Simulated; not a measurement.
## GaSb (F-43m): free strain along [001] against strain, fitted and tested on a withheld row

The database entry behind the starting cell differs from later determinations by our own check (about 0.4 % long), so it need not match the best structure at ambient conditions.

System: GaSb (F-43m), 1 Ga and 1 Sb in the cell. From the study “GaSb (F-43m) under biaxial strain in the (001) plane”.

Method: DFT LDA, scalar-relativistic, plane waves, PAW; PAW set soft_1. Settings shared by all rows: cutoff 420 eV, 12×12×12 k-mesh, Gaussian occupations. Spin-orbit coupling is left out, which can matter for the heavy elements here. The PAW files were made for PBE; the program adapts parts of them to the functional of the run, but their partial waves stay those of PBE, an approximation that was not tested in this session. Only the zone centre was solved, so an instability at another wavevector cannot show here. The k mesh is shifted off Γ, so the gap on the mesh misses a band edge that lies there. The shift also lowers the symmetry that the program can use, which splits degenerate modes slightly; labels are left out.

Stress is positive in compression; energies are extrapolated to zero smearing, and E0 is that at rest; the edges not held and the atoms are relaxed in each cell; all runs use 12×12×12 k points and Gaussian smearing of 0.015 eV.

The table, with one value held back:

```tsv
strain (%)	free strain along [001] (%)
-4	3.619
-3	?
-2	1.820
-1	0.913
0	0.000
1	-0.931
2	-1.875
3	-2.838
4	-3.822
```

Q: What free strain along [001] should the row at strain = -3 % hold? Fit a suitable law to the other rows.

**Law.** A free edge answers a strain in proportion at first, so a cubic holds the ratio and its change. In symbols, y = c0 + c1 x + c2 x² + c3 x³, both in %, with free strain along [001] in %.

**Fit.** Least squares on 8 rows gives c0 = -0.0021217, c1 = -0.92168, c2 = -0.0062295 and c3 = -5.2951e-4.

```tsv
strain (%)	computed	fit	computed − fit
-4	3.619	3.6188	0.0002
-2	1.820	1.8206	-0.0006
-1	0.913	0.9139	-0.0009
0	0.000	-0.0021	0.0021
1	-0.931	-0.9306	-0.0004
2	-1.875	-1.8746	-0.0004
3	-2.838	-2.8375	-0.0005
4	-3.822	-3.8224	0.0004
```

At zero strain the ratio is −c1 = 0.922, which for a (001) plane of a cubic crystal is 2 C12/C11.

**Prediction.** At strain = -3 % the law predicts 2.7211 %. The computed value is 2.721 %, within one unit of its last digit of the prediction. The row lies between fitted rows, so this is an interpolation. The miss is of the size of the rounding of the printed values.

Wall times in the study that this comes from, which may hold more runs than are used here (LDA, GaSb, 2 atoms, k-mesh 12×12×12, cutoff 420 eV), all on 4 threads of Arm Neoverse V1, shared host:

| run | runs | wall time |
| --- | --- | --- |
| cell relaxation | 10 | 9.3 to 51 s each |
| DFPT phonons | 9 | 42 s to 1.8 min each |

[Logs are printed without paths, hosts, clocks, repeated set-up lines and the standing remarks that a program may print on its own settings, such as how far it seeks lower states.]

[Hosts, paths, dates, database ids (printed as entryN), source tags and the programs' standing remarks are cut or masked in the printed files.]
